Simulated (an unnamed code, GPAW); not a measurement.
## Sr2FeBrO3: the g tensor from first principles

What g values does Sr2FeBrO3 have, along which axes, and how far do they hang on the level of theory?

Program: the unnamed code. Level of theory: DFT, PBE+U, plane-wave PAW, PAW set soft_1, collinear spin, scalar-relativistic. Results are calculated unless marked as measured.

## Step 1: The structure

The structure is tetragonal, space group P4/nmm (No. 129). The conventional cell has a = 3.931 Å, b = 3.931 Å, c = 15.152 Å, α = 90.00°, β = 90.00°, γ = 90.00°. Nearest to Sr lie 9 O at 2.45 to 2.80 Å. Sr has 4 O at 2.55 Å and 5 Br at 3.10 to 3.92 Å and 4 Fe at 3.40 Å and 5 Sr at 3.55 to 3.93 Å nearest. Nearest to Br lie 5 Sr at 3.10 to 3.92 Å and 1 Fe at 3.34 Å. Nearest to Fe lie 5 O at 1.89 to 1.99 Å. Nearest to O lie 1 Fe at 1.89 Å and 5 Sr at 2.45 to 2.80 Å. Nearest to O lie 2 Fe at 1.99 Å and 4 Sr at 2.55 to 2.75 Å. Farther neighbours and most contacts between anions are not listed.

The structure is an entry of the Crystallography Open Database.

The 2 Fe moments of the cell that is run start parallel. In a paramagnet exchange averages the ions' tensors into one line, which the cell's tensor stands for; it tells nothing where the spins pair up instead.

## Step 2: Ground state and spin-orbit pass

One collinear run gives the spin density; a second pass then couples the two spin channels by spin-orbit coupling for several directions of the moment, which gives orbital moments and direction energies. U = 4 eV on Fe (orthogonalised atomic projectors) is meant to offset the tendency of semilocal functionals to spread the spin.

The input, input.yaml:

```yaml
crystal:
  lattice:
    - [3.9307, 0.0, 0.0]
    - [0.0, 3.9307, 0.0]
    - [0.0, 0.0, 15.1516]
  atoms:
    - { symbol: Sr, position: [0.0, 0.5, 0.909] }
    - { symbol: Sr, position: [0.5, 0.0, 0.091] }
    - { symbol: Sr, position: [0.0, 0.5, 0.6748] }
    - { symbol: Sr, position: [0.5, 0.0, 0.3252] }
    - { symbol: Br, position: [0.5, 0.0, 0.5842] }
    - { symbol: Br, position: [0.0, 0.5, 0.4158] }
    - { symbol: Fe, position: [0.5, 0.0, 0.80434], spin: 5.0 }
    - { symbol: Fe, position: [0.0, 0.5, 0.19566], spin: 5.0 }
    - { symbol: O, position: [0.5, 0.0, 0.9293] }
    - { symbol: O, position: [0.0, 0.5, 0.0707] }
    - { symbol: O, position: [0.0, 0.0, 0.78229] }
    - { symbol: O, position: [0.5, 0.5, 0.78229] }
    - { symbol: O, position: [0.5, 0.5, 0.21771] }
    - { symbol: O, position: [0.0, 0.0, 0.21771] }
magnetization:
  spin_polarized: true
kpoints:
  mp_grid: { grid: [4, 4, 1] }
scf:
  lower_state_search: "off"
  occupations: { method: fermi_dirac, width: 0.01 }
hamiltonian:
  xc: pbe
  hubbard:
    sites: [{ species: Fe, l: d, u_eff: 4 }]
    projectors: ortho-atomic
  pseudopotentials: { kind: paw, paw: { folder: soft_1 } }
output:
  forces: true
  eigenstates:
    nscf_kmesh: { grid: [4, 4, 1] }
    top_band: c89
    magnetocrystalline_anisotropy:
      directions: [[1, 0, 0], [0, 1, 0], [0, 0, 1], [1, 1, 0], [1, 0, 1], [0, 1, 1]]
# [... lines on directions and stored grids left out ...]
```

Launch:

```console
dft run input.yaml --threads 4 --pin off --max-ram 9216MiB --backend cpu --events-out ev --progress --plain --runs-dir out
```

Numbers of over 12 decimals in the logs are rounded to 6 here.

The log of the run:

```text
Engine: dft, x86_64-unknown-linux-gnu
Pseudopotentials: kind: paw
Pseudopotential: Sr, paw, valence charge 10, recommended cutoff 420 eV (normal), soft_1/Sr.paw
Pseudopotential: Br, paw, valence charge 7, recommended cutoff 420 eV (normal), soft_1/Br.paw
Pseudopotential: Fe, paw, valence charge 16, recommended cutoff 420 eV (normal), soft_1/Fe.paw
Pseudopotential: O, paw, valence charge 6, recommended cutoff 420 eV (normal), soft_1/O.paw
Functional definition: PBE
  parameter kappa = 0.804
  parameter beta = 0.066725
  exchange = pbe_x(kappa = kappa, mu = beta*pi^2/3)
  correlation = pbe_c(beta = beta)
Crystal: 14 atoms, lattice volume = 234.098 Å³
Basis set: ecut = 420 eV, 4603 PW (Γ), exchange–correlation on 54×54×216 points (8 copies of the dense FFT grid, shifted against one another)
Bands: 80, of which v1, the nominal top of the filled ones, is band 61 counted from 1 (60 counted from 0)
Symmetry: 16 space group operations
Space group: P4/nmm (ITA 129), of the structure as read, at distance tolerance 6.2e-5 Å
Magnetic group: BNS 129.411 (UNI 1071), of the structure as read, at distance tolerance 6.2e-5 Å
k-points: 6 of 16
Non-local potential: Sr, projectors of the file, l = 0: 3, l = 1: 2, l = 2: 2
Non-local potential: Br, projectors of the file, l = 0: 2, l = 1: 2, l = 2: 2
Non-local potential: Fe, projectors of the file, l = 0: 3, l = 1: 2, l = 2: 3, l = 3: 1
Non-local potential: O, projectors of the file, l = 0: 2, l = 1: 2, l = 2: 1
PAW form: soft (Blöchl's): semilocal exchange-correlation on the pseudo side does not see the compensation charge
PAW one-centre angular grid: Sr, 110 points (default); XC on 64 Gauss nodes
PAW one-centre angular grid: Br, 110 points (default); XC on 64 Gauss nodes
PAW one-centre angular grid: Fe, 590 points (default); XC on 64 Gauss nodes
PAW one-centre angular grid: O, 110 points (default); XC on 64 Gauss nodes
Initial density: superposition of atomic densities (chi_scale 0.1, normalization cell, long waves kept (reshape's long-wave potential 0.04 eV rms))
Starting moments: Σ|m| = 10 μB on 2 of 14 sites
Initial wavefunctions: pseudopotential atomic-orbital guess
Functional: x = pbe(κ = 0.804, μ = 0.219515), c = pbe(β = 0.066725)
SCF iter   1: F=—  HF=-32122.848476 eV  |F-HF|=—  |Δ(HF+E_count)|=         —  Δρ=3.25e-2 (↑2.77e-2 ↓3.25e-2)  dr2=1.20e1  dr2_m=4.85e-1  M=9.988 μB ∫|m|=9.988 μB  β_m=0.30  ethr=3.10e-3  ⟨swp⟩=11.5  Hψ=5166  notcnv=0  defer=13
preconditioner: auto → Resta (q_TF=auto, 2.447 Å⁻¹)  ε∞=4.2  [insulator: Δε(μ)=0.056 eV  Ē_g=13.364 eV  σ=0.010 eV  W_gap=0.88  n_scr=66 (ndim 8)  ℏωp=24.0 eV  f_vac=0.000  D(μ)=1.17/eV (n_scr^D=4)  ε∞_Penn≈4.2]
spin=Collinear: Resta preconditioning applied to the charge; magnetization (m = ρ↑ − ρ↓) channel mixes plain (no charge-response kernel on spin).
SCF iter   2: F=—  HF=-32121.479449 eV  |F-HF|=—  |Δ(HF+E_count)|=    1.37e0  Δρ=2.13e-2 (↑1.92e-2 ↓2.13e-2)  dr2=5.20e0  dr2_m=2.99e-1  M=10.000 μB ∫|m|=10.001 μB  β_m=0.30  ethr=3.10e-3  ⟨swp⟩=3.1  Hψ=1495  notcnv=0  defer=131
SCF iter   3: F=—  HF=-32120.411564 eV  |F-HF|=—  |Δ(HF+E_count)|=    1.07e0  Δρ=1.31e-2 (↑1.29e-2 ↓1.31e-2)  dr2=4.99e-1  dr2_m=2.70e-1  M=10.000 μB ∫|m|=10.001 μB  β_m=0.30  ethr=3.10e-3  ⟨swp⟩=4.2  Hψ=2078  notcnv=0  defer=129
SCF iter   4: F=—  HF=-32120.502974 eV  |F-HF|=—  |Δ(HF+E_count)|=   9.14e-2  Δρ=1.17e-2 (↑9.58e-3 ↓1.17e-2)  dr2=1.33e-1  dr2_m=2.15e-1  M=9.999 μB ∫|m|=10.002 μB  β_m=0.30  ethr=4.09e-4  ⟨swp⟩=3.2  Hψ=1747  notcnv=0  defer=134
SCF iter   5: F=—  HF=-32120.605680 eV  |F-HF|=—  |Δ(HF+E_count)|=   1.03e-1  Δρ=7.80e-3 (↑7.80e-3 ↓7.31e-3)  dr2=1.78e-2  dr2_m=1.18e-1  M=10.000 μB ∫|m|=10.005 μB  β_m=0.30  ethr=1.09e-4  ⟨swp⟩=2.8  Hψ=1435  notcnv=0  defer=134
SCF iter   6: F=—  HF=-32120.658493 eV  |F-HF|=—  |Δ(HF+E_count)|=   5.28e-2  Δρ=6.72e-3 (↑5.77e-3 ↓6.72e-3)  dr2=1.05e-2  dr2_m=8.22e-2  M=10.000 μB ∫|m|=10.008 μB  β_m=0.30  ethr=1.46e-5  ⟨swp⟩=3.2  Hψ=1603  notcnv=0  defer=134
SCF iter   7: F=—  HF=-32120.688352 eV  |F-HF|=—  |Δ(HF+E_count)|=   2.99e-2  Δρ=4.98e-3 (↑4.55e-3 ↓4.98e-3)  dr2=4.92e-3  dr2_m=4.81e-2  M=10.000 μB ∫|m|=10.011 μB  β_m=0.30  ethr=8.60e-6  ⟨swp⟩=3.2  Hψ=1577  notcnv=0  defer=134
SCF iter   8: F=—  HF=-32120.705295 eV  |F-HF|=—  |Δ(HF+E_count)|=   1.69e-2  Δρ=3.91e-3 (↑3.91e-3 ↓2.69e-3)  dr2=4.02e-3  dr2_m=2.32e-2  M=10.000 μB ∫|m|=10.015 μB  β_m=1.00  ethr=4.04e-6  ⟨swp⟩=2.7  Hψ=1528  notcnv=0  defer=134
SCF iter   9: F=—  HF=-32120.719410 eV  |F-HF|=—  |Δ(HF+E_count)|=   1.41e-2  Δρ=1.09e-3 (↑7.31e-4 ↓1.09e-3)  dr2=7.33e-4  dr2_m=1.72e-3  M=10.000 μB ∫|m|=10.024 μB  β_m=0.30  ethr=3.29e-6  ⟨swp⟩=2.5  Hψ=1824  notcnv=0  defer=134
SCF iter  10: F=—  HF=-32120.722206 eV  |F-HF|=—  |Δ(HF+E_count)|=   2.80e-3  Δρ=1.06e-3 (↑6.04e-4 ↓1.06e-3)  dr2=9.23e-4  dr2_m=1.45e-3  M=10.000 μB ∫|m|=10.026 μB  β_m=0.30  ethr=6.00e-7  ⟨swp⟩=2.0  Hψ=1231  notcnv=0  defer=134
Mixer restart at iter 10: flushing history
spin-set hold released at iteration 10 (site moments contracting): the magnetisation degrees of freedom join the quasi-Newton model from the next iteration; the mixer history was flushed
SCF iter  11: F=—  HF=-32120.723779 eV  |F-HF|=—  |Δ(HF+E_count)|=   1.57e-3  Δρ=7.81e-4 (↑6.01e-4 ↓7.81e-4)  dr2=3.56e-4  dr2_m=9.89e-4  M=10.000 μB ∫|m|=10.027 μB  β_m=0.65  ethr=6.00e-7  ⟨swp⟩=2.0  Hψ=1314  notcnv=0  defer=134
SCF iter  12: F=—  HF=-32120.726356 eV  |F-HF|=—  |Δ(HF+E_count)|=   2.58e-3  Δρ=7.50e-4 (↑8.86e-5 ↓7.50e-4)  dr2=1.62e-3  dr2_m=2.64e-4  M=10.000 μB ∫|m|=10.031 μB  β_m=0.57  ethr=2.92e-7  ⟨swp⟩=2.4  Hψ=1707  notcnv=0  defer=134
SCF iter  13: F=—  HF=-32120.726140 eV  |F-HF|=—  |Δ(HF+E_count)|=   2.16e-4  Δρ=1.31e-4 (↑1.31e-4 ↓8.58e-5)  dr2=2.40e-5  dr2_m=1.50e-5  M=10.000 μB ∫|m|=10.032 μB  β_m=0.71  ethr=2.92e-7  ⟨swp⟩=2.0  Hψ=1665  notcnv=0  defer=134
SCF iter  14: F=—  HF=-32120.726676 eV  |F-HF|=—  |Δ(HF+E_count)|=   5.36e-4  Δρ=3.86e-5 (↑2.77e-5 ↓3.86e-5)  dr2=4.61e-6  dr2_m=1.00e-6  M=10.000 μB ∫|m|=10.032 μB  β_m=0.85  ethr=1.97e-8  ⟨swp⟩=2.0  Hψ=1616  notcnv=0  defer=134
SCF iter  15: F=—  HF=-32120.726678 eV  |F-HF|=—  |Δ(HF+E_count)|=   2.11e-6  Δρ=1.38e-5 (↑7.98e-6 ↓1.38e-5)  dr2=7.62e-7  dr2_m=6.51e-8  M=10.000 μB ∫|m|=10.033 μB  β_m=0.93  ethr=3.78e-9  ⟨swp⟩=2.0  Hψ=1218  notcnv=0  defer=134
SCF iter  16: F=—  HF=-32120.726678 eV  |F-HF|=—  |Δ(HF+E_count)|=   1.68e-7  Δρ=7.38e-6 (↑5.87e-6 ↓7.38e-6)  dr2=2.95e-7  dr2_m=8.77e-9  M=10.000 μB ∫|m|=10.033 μB  β_m=0.73  ethr=6.24e-10  ⟨swp⟩=2.0  Hψ=1558  notcnv=0  defer=134
SCF iter  17: F=-32120.726678 eV  HF=-32120.726678 eV  |F-HF|=7.86e-9  |Δ(HF+E_count)|=   5.61e-8  Δρ=2.55e-6 (↑9.71e-7 ↓2.55e-6)  dr2=2.13e-8  dr2_m=2.13e-9  M=10.000 μB ∫|m|=10.033 μB  ethr=8.20e-11  ⟨swp⟩=19.8  Hψ=8678  notcnv=0
SCF 1 converged in 17 iterations: F = -32120.726678 eV  dr2 = 2.13e-8
  greatest PAW one-centre occupation: 1.001 electrons in one spin orbital (limit 2), on the Fe atom at site 7 (counted from 0), in its partial waves of l = 1
NSCF: frozen V_eff on 6 k-points
Magnetocrystalline anisotropy: 0 of 6 k-points coupled
Magnetocrystalline anisotropy: 6 of 6 k-points coupled
SCF converged after 17 iterations
Magnetization: 10.0000 μB (66.0000 up, 56.0000 down)
Absolute magnetization: 10.0321 μB (∫|ρ↑−ρ↓|, with the PAW one-centre terms)
Spin contamination: 0.0129 ħ² per cell (⟨S²⟩ above its minimum at these occupations)
Per-site moments (μB) at R_I (Å): [(0.00360839, 1.010631), (0.00360839, 1.010631), (0.00250008, 1.052893), (0.00250008, 1.052893), (0.017522, 1.278724), (0.017522, 1.278724), (3.749918, 0.781004), (3.749918, 0.781004), (0.207862, 0.781004), (0.207862, 0.781004), (0.220533, 0.822337), (0.220533, 0.822337), (0.220533, 0.822337), (0.220533, 0.822337)]
Free energy (F): -32120.726678 eV
Harris-Foulkes:  -32120.726678 eV  (|F-HF|=7.86e-9)
Internal energy: -32120.726677 eV  (E = F + TS)
E sigma→0 (E₀):  -32120.726678 eV
Entropy (-TS):   -0.000001 eV (-0.000 meV/atom)
Fermi energy:    9.648909 eV
[...]
--- Forces (eV/Å), atoms counted from 1 ---
  atom   1  Sr     0.00000000     0.00000000    -0.00491745
  atom   2  Sr     0.00000000     0.00000000     0.00491745
  atom   3  Sr     0.00000000     0.00000000     0.07436102
  atom   4  Sr     0.00000000     0.00000000    -0.07436102
  atom   5  Br     0.00000000     0.00000000    -0.09938125
  atom   6  Br     0.00000000     0.00000000     0.09938125
  atom   7  Fe     0.00000000     0.00000000    -0.11760662
  atom   8  Fe     0.00000000     0.00000000     0.11760662
  atom   9  O      0.00000000     0.00000000     0.35697969
  atom  10  O      0.00000000     0.00000000    -0.35697969
  atom  11  O      0.00000000     0.00000000    -0.09246487
  atom  12  O     -0.00000000     0.00000000    -0.09246487
  atom  13  O      0.00000000     0.00000000     0.09246487
  atom  14  O     -0.00000000     0.00000000     0.09246487
  max |Σ_I F_I| component: 2.78e-17 eV/Å
--- Band table (eV; the first three rows and the last of 12) ---
[...]
Occupation matrices written to <dir>
```

Wall time 31 s (4 threads of Intel Xeon Gold 6455B (Sapphire Rapids), shared host); peak memory 1.1 GiB; 2 min of CPU time.

The cell carries 10.00 μB, S = 5/2 on each ion. Fe (atom 7) has 5 O at 1.89 to 1.99 Å round it and 3.75 μB in its sphere.

The spin-orbit pass, by direction of the magnetisation (its table summed over the atoms):

```tsv
direction	energy (meV)	orbital moment (μB)	on atom 7 (μB)
[1 0 0]	0.0000	0.0523	0.0209
[0 1 0]	0.0000	0.0523	0.0209
[0 0 1]	1.7826	0.0384	0.0158
[1 1 0]	-0.0089	0.0524	0.0209
[1 0 1]	0.8857	0.0453	0.0183
[0 1 1]	0.8857	0.0453	0.0183
```

With g(n) = 2.0023 + L(n)/S, L and S summed over the cell's ions (S = 5), fitted to a symmetric tensor and averaged over the point group, the principal values are:

```tsv
g	axis x	axis y	axis z
2.0100	0.00	0.00	1.00
2.0128	0.00	1.00	0.00
2.0128	1.00	0.00	0.00
```

The direction energies per ion, fitted to a tensor and divided by S(S − 1/2), give D = +1.44 cm⁻¹ (+43.1 GHz).

(Continued in part 2 of 2.)

[Logs are printed without paths, hosts, clocks, repeated set-up lines and the standing remarks that a program may print on its own settings, such as how far it seeks lower states.]

[Hosts, paths, dates, database ids (printed as entryN), source tags and the programs' standing remarks are cut or masked in the printed files.]
